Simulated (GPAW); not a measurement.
# A GW run on CdI2 (P-3m1) in GPAW, with inputs changed

What do changed inputs do to GW on CdI2 (P-3m1)?

Calculated with GPAW 26.7.0; PBE and many-body steps on it, plane waves.

**1. Starting point**

It takes space group P-3m1 (No. 164, trigonal). The conventional cell has a = 4.244 Å, b = 4.244 Å, c = 6.859 Å, α = 90.00°, β = 90.00°, γ = 120.00°. Nearest to Cd lie 6 I at 2.99 Å. I has 3 Cd at 2.99 Å nearest. Farther neighbours and most contacts between anions are not listed.

Coordinates:

```cif
data_structure
_symmetry_space_group_name_H-M 'P-3m1'
_symmetry_Int_Tables_number 164
_cell_length_a 4.2440
_cell_length_b 4.2440
_cell_length_c 6.8590
_cell_angle_alpha 90.000
_cell_angle_beta 90.000
_cell_angle_gamma 120.000
_cell_volume 106.99
loop_
_atom_site_label
_atom_site_type_symbol
_atom_site_symmetry_multiplicity
_atom_site_Wyckoff_symbol
_atom_site_fract_x
_atom_site_fract_y
_atom_site_fract_z
_atom_site_occupancy
Cd1 Cd 1 a 0.00000 0.00000 0.00000 1
I1 I 2 d 0.33333 0.66667 0.24920 1
```

The cell and positions come from the Crystallography Open Database and are kept as given unless a step says otherwise. Spin-orbit coupling is left out unless a step names it.

**2. Base**

This step: GPAW 26.7.0; G0W0 on PBE, plane waves, PAW.

Now the one-shot GW correction: screening in the RPA, then the self-energy of the levels asked for.

File run.py:

```python
import json
import numpy as np
from gpaw.mpi import world
from gpaw.response.g0w0 import G0W0

gw = G0W0('full.gpw',
    filename='gw',
    kpts=[0, 1],
    bands=(11, 15),
    ecut=39,
    nbands=59,
    integrate_gamma='WS',
    ppa=True)
gw.calculate()
res = {mode: {k: v for k, v in r.items() if k != 'sigma_eskwn'}
       for mode, r in gw.all_results.items()}

if world.rank == 0:
    with open('result.json', 'w') as f:
        json.dump(res, f, default=lambda x: x.tolist())
```

The run is started by

```bash
$ mpirun -n 4 gpaw python run.py
```

Numbers of over 12 decimals in the logs are rounded to 6 here.

Output:

```text
Using integrator: PointIntegrator
FrequencyGridDescriptor(from 0.000+0.000j to 0.000+27.211j eV, 2 points)
Nonperiodic BCs:  [False False False]
Using integrator: PointIntegrator
FrequencyGridDescriptor(from 0.000+0.000j to 0.000+27.211j eV, 2 points)
Nonperiodic BCs:  [False False False]
  ___  _ _ _
 |   || | | |
 | | || | | |
 |__ ||_____|
 |___|

BZ k-points: Symmetries present (total): 12

  [... matrices ...]
18 k-points: 3 x 3 x 2 Monkhorst-Pack grid + [0.000000,0.000000,1/4]
6 k-points in the irreducible part of the Brillouin zone
       k-points in crystal coordinates                weights
   0:     0.00000000    0.00000000    0.00000000          1/18
   1:     0.00000000    0.00000000    0.50000000          1/18
   2:     0.33333333    0.00000000    0.00000000          6/18
   3:     0.33333333    0.00000000    0.50000000          6/18
   4:     0.33333333    0.33333333    0.00000000          2/18
   5:     0.33333333    0.33333333    0.50000000          2/18

Distributing spins, k-points and bands (1 x 2 x 4) over 4 processes
Number of blocks: 1

Quasi particle states:
k-points (IBZ indices): [0, 1]
Band range: (11, 15)
  [... matrices ...]
Computational parameters:
Plane wave cut-off: 39 eV
Number of bands: 59
Coulomb cutoff: None
Broadening: 0.1 eV

fxc modes: GW
Kernel: RPA
Using Godby-Needs plasmon-pole approximation:
  Fitting energy: i*E0, E0 = 1.000 Hartree
Summing all q:

Calculating screened Coulomb potential
No Coulomb truncation
FrequencyGridDescriptor(from 0.000+0.000j to 0.000+27.211j eV, 2 points)
Removing empty qpoint cache files...

Calculating chi0 body with:
    Ground state adapter containing:
    Number of spins: 1
    Number of kpoints: 18
    Number of irreducible kpoints: 6
    Number of completely occupied states: 13
    Number of partially occupied states: 13
    Occupied states memory: 3.061752 M / cpu

    Linear response parametrization:
    q_c: [0.0, 0.0, 0.0]
    Number of frequency points: 2
    Planewave cutoff: 39.0
    Number of bands: 59
    Number of planewaves: 55
    Broadening (eta): 1e-06
    comm.size: 4
    kncomm.size: 4
    blockcomm.size: 1

    Memory estimate of potentially large arrays:
        chi0_wGG: 0.092316 M / cpu
Integrating chi0 body.

Symmetries of q_c:
    Direct symmetries (Uq -> q): 12
    Indirect symmetries (TUq -> q): 0
In total 12 allowed symmetries.

  [... matrices ...]
6 groups of equivalent kpoints. 66.666667% reduction.

Integral kind: response function
Integrating chi0 head and wings.

Symmetries of q_c:
    Direct symmetries (Uq -> q): 12
    Indirect symmetries (TUq -> q): 0
In total 12 allowed symmetries.

  [... matrices ...]
6 groups of equivalent kpoints. 66.666667% reduction.

Integral kind: response function wings

Calculating chi0 body with:
    Ground state adapter containing:
    Number of spins: 1
    Number of kpoints: 18
    Number of irreducible kpoints: 6
    Number of completely occupied states: 13
    Number of partially occupied states: 13
    Occupied states memory: 3.061752 M / cpu

[... the further q-points ...]

Results:
f:      Occupation numbers
eps:     KS-eigenvalues [eV]
vxc:     KS vxc [eV]
exx:     Exact exchange [eV]
sigma:   Self-energies [eV]
dsigma:  Self-energy derivatives
Z:       Renormalization factors
qp:      QP-energies [eV]

k-point 0 (0): (0.000, 0.000, 0.000)                GW
band       f     eps     vxc     exx   sigma  dsigma       Z      qp
                                                                   GW
  11   1.000   2.746 -16.015 -18.843   2.471  -0.246   0.802   2.459
  12   1.000   2.758 -15.114 -17.773   2.387  -0.246   0.803   2.540
  13   0.000   5.396 -13.292  -9.172  -2.889  -0.215   0.823   6.410
  14   0.000   7.359  -9.936  -5.792  -3.312  -0.212   0.825   8.046

k-point 1 (1): (0.000, 0.000, 0.500)                GW
band       f     eps     vxc     exx   sigma  dsigma       Z      qp
                                                                   GW
  11   1.000   2.892 -16.234 -19.005   2.451  -0.244   0.804   2.635
  12   1.000   2.892 -16.234 -19.005   2.451  -0.244   0.804   2.635
  13   0.000   6.519 -14.884 -10.473  -2.865  -0.226   0.816   7.781
  14   0.000   7.413 -10.297  -6.073  -3.338  -0.213   0.825   8.144
```

It took 9.8 s on 4 MPI ranks of Arm Neoverse V1, shared host; peak memory 1.2 GiB.

Numbers from this step:

```yaml
g0w0_gap_on_the_points_computed: 3.775 eV
least_direct_g0w0_gap_on_the_computed_points: 3.870 eV
z_at_the_valence_top: 0.8037
z_at_the_conduction_bottom: 0.8233
starting_gap_on_the_mesh: 2.504 eV
k_of_the_valence_top: 0, 0, 0.5
k_of_the_conduction_bottom: 0, 0, 0
```

The gap on the mesh goes from 2.50 eV to 3.78 eV, a correction of +1.27 eV.

**3. Fewer bands**

Edit run.py of step 2 so:

```diff
@@ -9,4 +9,4 @@
     bands=(11, 15),
-    ecut=39,
-    nbands=59,
+    ecut=52,
+    nbands=17,
     integrate_gamma='WS',
```

The run is started by

```bash
$ mpirun -n 4 gpaw python run.py
```

Output:

```text
Using integrator: PointIntegrator
FrequencyGridDescriptor(from 0.000+0.000j to 0.000+27.211j eV, 2 points)
Nonperiodic BCs:  [False False False]
Using integrator: PointIntegrator
FrequencyGridDescriptor(from 0.000+0.000j to 0.000+27.211j eV, 2 points)
Nonperiodic BCs:  [False False False]
  ___  _ _ _
 |   || | | |
 | | || | | |
 |__ ||_____|
 |___|

BZ k-points: Symmetries present (total): 12

  [... matrices ...]
18 k-points: 3 x 3 x 2 Monkhorst-Pack grid + [0.000000,0.000000,1/4]
6 k-points in the irreducible part of the Brillouin zone
       k-points in crystal coordinates                weights
   0:     0.00000000    0.00000000    0.00000000          1/18
   1:     0.00000000    0.00000000    0.50000000          1/18
   2:     0.33333333    0.00000000    0.00000000          6/18
   3:     0.33333333    0.00000000    0.50000000          6/18
   4:     0.33333333    0.33333333    0.00000000          2/18
   5:     0.33333333    0.33333333    0.50000000          2/18

Distributing spins, k-points and bands (1 x 2 x 4) over 4 processes
Number of blocks: 1

Quasi particle states:
k-points (IBZ indices): [0, 1]
Band range: (11, 15)
  [... matrices ...]
Computational parameters:
Plane wave cut-off: 52 eV
Number of bands: 17
Coulomb cutoff: None
Broadening: 0.1 eV

fxc modes: GW
Kernel: RPA
Using Godby-Needs plasmon-pole approximation:
  Fitting energy: i*E0, E0 = 1.000 Hartree
Summing all q:

Calculating screened Coulomb potential
No Coulomb truncation
FrequencyGridDescriptor(from 0.000+0.000j to 0.000+27.211j eV, 2 points)
Removing empty qpoint cache files...

Calculating chi0 body with:
    Ground state adapter containing:
    Number of spins: 1
    Number of kpoints: 18
    Number of irreducible kpoints: 6
    Number of completely occupied states: 13
[...]
q_c: [0.0, 0.0, 0.0]
    Number of frequency points: 2
    Planewave cutoff: 52.0
    Number of bands: 17
    Number of planewaves: 99
    Broadening (eta): 1e-06
    comm.size: 4
    kncomm.size: 4
    blockcomm.size: 1

    Memory estimate of potentially large arrays:
        chi0_wGG: 0.299103 M / cpu
Integrating chi0 body.

Symmetries of q_c:
    Direct symmetries (Uq -> q): 12
    Indirect symmetries (TUq -> q): 0
In total 12 allowed symmetries.

  [... matrices ...]
6 groups of equivalent kpoints. 66.666667% reduction.

Integral kind: response function
Integrating chi0 head and wings.

Symmetries of q_c:
    Direct symmetries (Uq -> q): 12
    Indirect symmetries (TUq -> q): 0
In total 12 allowed symmetries.

  [... matrices ...]
6 groups of equivalent kpoints. 66.666667% reduction.

Integral kind: response function wings

Calculating chi0 body with:
    Ground state adapter containing:
    Number of spins: 1
    Number of kpoints: 18
    Number of irreducible kpoints: 6
    Number of completely occupied states: 13
    Number of partially occupied states: 13
    Occupied states memory: 3.061752 M / cpu

[... the further q-points ...]

Results:
f:      Occupation numbers
eps:     KS-eigenvalues [eV]
vxc:     KS vxc [eV]
exx:     Exact exchange [eV]
sigma:   Self-energies [eV]
dsigma:  Self-energy derivatives
Z:       Renormalization factors
qp:      QP-energies [eV]

k-point 0 (0): (0.000, 0.000, 0.000)                GW
band       f     eps     vxc     exx   sigma  dsigma       Z      qp
                                                                   GW
  11   1.000   2.746 -16.015 -18.843   2.792  -0.252   0.799   2.717
  12   1.000   2.758 -15.114 -17.773   2.757  -0.257   0.796   2.836
  13   0.000   5.396 -13.292  -9.172  -1.447  -0.194   0.837   7.635
[...]
k-point 1 (1): (0.000, 0.000, 0.500)                GW
band       f     eps     vxc     exx   sigma  dsigma       Z      qp
                                                                   GW
[...]
13   0.000   6.519 -14.884 -10.473  -1.447  -0.215   0.823   8.959
  14   0.000   7.413 -10.297  -6.073  -1.529  -0.167   0.857   9.723
```

Wall time 6.3 s (4 MPI ranks); peak memory 1.2 GiB.

Numbers from this step:

```
G0W0 gap on the points computed              : 4.738 eV
least direct G0W0 gap on the computed points : 4.799 eV
Z at the valence top                         : 0.8014
Z at the conduction bottom                   : 0.8374
starting gap on the mesh                     : 2.504 eV
k of the valence top                         : 0, 0, 0.5
k of the conduction bottom                   : 0, 0, 0
```

**4. Response cutoff of 2 eV**

Edit run.py of step 3 so:

```diff
@@ -9,4 +9,4 @@
     bands=(11, 15),
-    ecut=52,
-    nbands=17,
+    ecut=2,
+    nbands=33,
     integrate_gamma='WS',
```

The run is started by

```bash
$ mpirun -n 4 gpaw python run.py
```

Output:

```text
Using integrator: PointIntegrator
FrequencyGridDescriptor(from 0.000+0.000j to 0.000+27.211j eV, 2 points)
Nonperiodic BCs:  [False False False]
Using integrator: PointIntegrator
FrequencyGridDescriptor(from 0.000+0.000j to 0.000+27.211j eV, 2 points)
Nonperiodic BCs:  [False False False]
  ___  _ _ _
 |   || | | |
 | | || | | |
 |__ ||_____|
 |___|

BZ k-points: Symmetries present (total): 12

  [... matrices ...]
18 k-points: 3 x 3 x 2 Monkhorst-Pack grid + [0.000000,0.000000,1/4]
6 k-points in the irreducible part of the Brillouin zone
       k-points in crystal coordinates                weights
   0:     0.00000000    0.00000000    0.00000000          1/18
   1:     0.00000000    0.00000000    0.50000000          1/18
   2:     0.33333333    0.00000000    0.00000000          6/18
   3:     0.33333333    0.00000000    0.50000000          6/18
   4:     0.33333333    0.33333333    0.00000000          2/18
   5:     0.33333333    0.33333333    0.50000000          2/18

Distributing spins, k-points and bands (1 x 2 x 4) over 4 processes
Number of blocks: 1

Quasi particle states:
k-points (IBZ indices): [0, 1]
Band range: (11, 15)
  [... matrices ...]
Computational parameters:
Plane wave cut-off: 2 eV
Number of bands: 33
Coulomb cutoff: None
Broadening: 0.1 eV

fxc modes: GW
Kernel: RPA
Using Godby-Needs plasmon-pole approximation:
  Fitting energy: i*E0, E0 = 1.000 Hartree
Summing all q:

Calculating screened Coulomb potential
No Coulomb truncation
FrequencyGridDescriptor(from 0.000+0.000j to 0.000+27.211j eV, 2 points)
Removing empty qpoint cache files...

Calculating chi0 body with:
    Ground state adapter containing:
    Number of spins: 1
    Number of kpoints: 18
    Number of irreducible kpoints: 6
    Number of completely occupied states: 13
    Number of partially occupied states: 13
    Occupied states memory: 3.061752 M / cpu

    Linear response parametrization:
    q_c: [0.0, 0.0, 0.0]
    Number of frequency points: 2
    Planewave cutoff: 2.0
    Number of bands: 33
    Number of planewaves: 1
    Broadening (eta): 1e-06
    comm.size: 4
    kncomm.size: 4
    blockcomm.size: 1

    Memory estimate of potentially large arrays:
        chi0_wGG: 3.0517578125e-05 M / cpu
Integrating chi0 body.

Symmetries of q_c:
    Direct symmetries (Uq -> q): 12
    Indirect symmetries (TUq -> q): 0
In total 12 allowed symmetries.

  [... matrices ...]
6 groups of equivalent kpoints. 66.666667% reduction.

Integral kind: response function
Integrating chi0 head and wings.

Symmetries of q_c:
    Direct symmetries (Uq -> q): 12
    Indirect symmetries (TUq -> q): 0
In total 12 allowed symmetries.

  [... matrices ...]
6 groups of equivalent kpoints. 66.666667% reduction.

Integral kind: response function wings

Calculating chi0 body with:
    Ground state adapter containing:
    Number of spins: 1
    Number of kpoints: 18
    Number of irreducible kpoints: 6
    Number of completely occupied states: 13
    Number of partially occupied states: 13
    Occupied states memory: 3.061752 M / cpu

    Linear response parametrization:
    q_c: [0.0, 0.0, 0.5]
    Number of frequency points: 2
    Planewave cutoff: 2.0
    Number of bands: 33
    Number of planewaves: 2
    Broadening (eta): 1e-06
    comm.size: 4
    kncomm.size: 4
    blockcomm.size: 1

    Memory estimate of potentially large arrays:
        chi0_wGG: 0.00012207 M / cpu
Integrating chi0 body.

Symmetries of q_c:
    Direct symmetries (Uq -> q): 12
    Indirect symmetries (TUq -> q): 0
In total 12 allowed symmetries.

  [... matrices ...]
6 groups of equivalent kpoints. 66.666667% reduction.

Integral kind: response function

[... 2 further calls ...]

--- the script ended with ---
ValueError: zero-size array to reduction operation maximum which has no identity
```

Wall time 15 s (4 MPI ranks); peak memory 1 GiB.

The run stopped with an error after 15 s.

The program's words: ValueError: zero-size array to reduction operation maximum which has no identity

The fault put into this input: response cutoff of 2 eV.

**5. The runs together**

Times are wall times on 4 MPI ranks of Arm Neoverse V1, shared host, good to a factor of about two.

```
        run   mesh  bands  screening cutoff (eV)  DFT gap (eV)  gap on the mesh (eV)  direct (eV)   time
       base  3×3×2     59                     39         2.504                 3.775        3.870  9.8 s
fewer bands  3×3×2     17                     52         2.504                 4.738        4.799  6.3 s
```

**6. What came out**

- base: 3.775 eV
- fewer bands: 4.738 eV
- known limits: not at the basis limit; no spin-orbit coupling; coarse k mesh

In words: Fewer bands: +0.963 eV against base (keys changed: ecut_chi and nbands; the shift is their joint effect). Bands and cutoff are finite, so the gap is not at the basis limit. The miss can reach some tenths of an eV and take either sign; the mesh is an error of its own. These stock PAW sets were not made for GW; the filled d or f shell of I lies in the frozen core, which bears on start and correction. In the G0W0 runs levels were corrected at 2 k points alone, so a gap called «on the mesh» is the least over those, and an edge elsewhere would be missed. A denser mesh or path gives a starting gap of 2.40 eV: the GW mesh misses a band edge, so its gaps are not the fundamental one. The 3×3×2 mesh is coarse for this cell, which bears on the long-range parts of exchange and screening. The many-body steps are scalar-relativistic: spin-orbit coupling is not in them.

[Paths, hosts, dates, memory and timing lines, banners, echoed tables and standing remarks are left out of the program output.]

[Logs are printed without paths, hosts, clocks, repeated set-up lines and the standing remarks that a program may print on its own settings, such as how far it seeks lower states.]

[Runs of the session that timed out or met a known fault of the program may be left out.]

[Hosts, paths, dates, database ids (printed as entryN), source tags and the programs' standing remarks are cut or masked in the printed files.]
